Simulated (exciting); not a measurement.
The Mg K edge of atom 2 in MgSe, space group Fm-3m, with 6 Se at 2.73 Å (octahedral, site symmetry m-3m), was computed at 2 levels: exchange and screened direct term (singlet BSE) and independent particles. Common settings: exciting, all-electron LAPW+lo, PBE, 5×5×5 shifted k points, 17 conduction bands, |G+q| up to 3 bohr⁻¹, full RPA screening with nempty = 38, Lorentzian half width 0.45 eV.

Energy from the Kohn–Sham onset, core level to the lowest empty state found on the meshes used; all runs on one relative scale:

```tsv
E (eV)	run 1	run 2
-3.5	0.02	0.06
-3.0	0.02	0.07
-2.5	0.03	0.08
-2.0	0.03	0.10
-1.5	0.04	0.13
-1.0	0.05	0.19
-0.5	0.06	0.29
0.0	0.08	0.54
0.5	0.11	1.11
1.0	0.18	2.03
1.5	0.28	2.60
2.0	0.42	2.31
2.5	0.62	1.87
3.0	0.69	1.96
3.5	0.73	1.97
4.0	0.99	1.62
4.5	1.17	1.33
5.0	1.34	1.16
5.5	1.30	1.03
6.0	1.27	0.92
6.5	1.13	0.88
7.0	0.99	0.91
7.5	0.92	1.01
8.0	0.90	1.18
8.5	1.02	1.22
9.0	1.24	1.07
9.5	1.42	0.88
10.0	1.43	0.72
10.5	1.22	0.69
11.0	1.11	0.65
11.5	1.02	0.62
12.0	0.93	0.62
12.5	0.84	0.65
13.0	0.86	0.66
13.5	0.88	0.64
14.0	0.87	0.66
14.5	0.90	0.68
15.0	0.93	0.66
15.5	0.95	0.59
16.0	0.92	0.56
16.5	0.86	0.58
17.0	0.86	0.60
17.5	0.91	0.58
18.0	0.95	0.50
18.5	0.84	0.43
19.0	0.73	0.41
```

The database entry behind the starting cell differs from later determinations by our own check (0.1 to 0.3 % short, probably kX units), so it need not match the best structure at ambient conditions.

Which run is which, and why?

Run 1: independent particles; highest local maximum in the window at 9.9 eV. Run 2: exchange and screened direct term (singlet BSE); highest local maximum in the window at 1.6 eV. The attractive direct term pulls weight down: the curves pass 0.39 at 2.0 and -0.2 eV in the order of the runs. Fine structure above the first lines is partly noise of the 125-point mesh.

Measured cost of this study's runs, whether or not they are used above (exciting, PBE, LAPW, MgSe, 2 atoms), on shared hosts:

| run | k-mesh | empty bands | hardware | runs | wall time |
| --- | --- | --- | --- | --- | --- |
| SCF | 4×4×4 | – | 2 MPI ranks of Arm Neoverse V2 | 2 | 12 to 14 s each |
| core-level BSE | 5×5×5 | 17 | 2 MPI ranks of Arm Neoverse V2 | 1 | 19 min |
| independent-particle core spectrum, from stored matrix elements | 5×5×5 | 17 | 2 threads of Arm Neoverse V2 | 1 | 1.5 s |

Each time is that of one step. Some steps read the files of earlier runs, which need not all be listed here.

[Banner, clock and machine lines of the logs are left out without a mark of their own.]

[Logs are printed without paths, hosts, clocks, repeated set-up lines and the standing remarks that a program may print on its own settings, such as how far it seeks lower states.]

[Hosts, paths, dates, database ids (printed as entryN), source tags and the programs' standing remarks are cut or masked in the printed files.]
